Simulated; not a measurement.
Consider EuSi, space group Cmcm.

The structure is orthorhombic, space group Cmcm (No. 63). The conventional cell has a = 4.604 Å, b = 11.093 Å, c = 3.947 Å, α = 90.00°, β = 90.00°, γ = 90.00°. Nearest to Eu lie 7 Si at 3.15 to 3.25 Å. Si has 2 Si at 2.45 Å and 7 Eu at 3.15 to 3.25 Å nearest. Farther neighbours are not listed.

```xyz
8
Lattice="2.3018 -5.5467 0.0000 2.3018 5.5467 0.0000 0.0000 0.0000 7.8931" Properties=species:S:1:pos:R:3 pbc="T T T"
Eu    2.3018    3.9735    0.9866
Eu    2.3018    3.9735    4.9332
Eu    2.3018   -3.9735    2.9599
Eu    2.3018   -3.9735    6.9065
Si    2.3018    0.7219    0.9866
Si    2.3018    0.7219    4.9332
Si    2.3018   -0.7219    2.9599
Si    2.3018   -0.7219    6.9065
```

Computed with an electronic-structure code: PBEsol with U = 6 eV on Eu f; plane-wave spin-polarised DFT, collinear, default PAW files, self-consistent single point. Run with cutoff 420 eV, 10×10×5 k-mesh, Fermi-Dirac occupations, smearing width 0.1 eV, search for lower states off, initial order antiferro q=(0,0,1/2) +-+-, supercell matrix ([1, 0, 0], [0, 1, 0], [0, 0, 2]), start orbitals atoms, PAW set soft 2, starting moments 7 -7 7 -7 0 0 0 0 μB. Functional: PBEsol with U = 6 eV on Eu f. The cell is a computed entry of a database, at its computed volume; whether it is the phase that this substance takes at low temperature was not checked, so the results belong to this structure alone. The program's own search for lower states was off in the run that this rests on. The 4f shell is half filled, so it carries no orbital moment to first order.

What does the calculation give for the site moment?

By Hund's rule a half-filled 4f shell holds seven parallel spins, so Eu carries about 7 μB. Opposed moments of equal size cancel, so the cell has no net moment. Symmetry leaves 2 kinds of site among the 8 atoms, and equivalent atoms carry values of equal size. Of the site moment by atom, the largest in size is 6.91 μB, on Eu1.

Site moment by atom:

```tsv
atom	site moment (μB)
Eu1	6.91
Eu2	-6.91
Eu3	6.91
Eu4	-6.91
Si5	-0.01
Si6	0.01
Si7	-0.01
Si8	0.01
```

Cost of the run (SCF, PBEsol+U, spin-polarised, EuSi, 8 atoms, k-mesh 10×10×5, cutoff 420 eV): 68 s of wall time on 4 threads of Arm Neoverse V1, shared host.

[Logs and program files are shortened in this print: banners, set-up blocks, solver, clock and traceback lines can be left out without a mark of their own.]

[Logs are printed without paths, hosts, clocks, repeated set-up lines and the standing remarks that a program may print on its own settings, such as how far it seeks lower states.]

[Hosts, paths, dates, database ids (printed as entryN), source tags and the programs' standing remarks are cut or masked in the printed files.]

[Where a cell is said to come from a database of computed structures, the database is the Materials Project.]
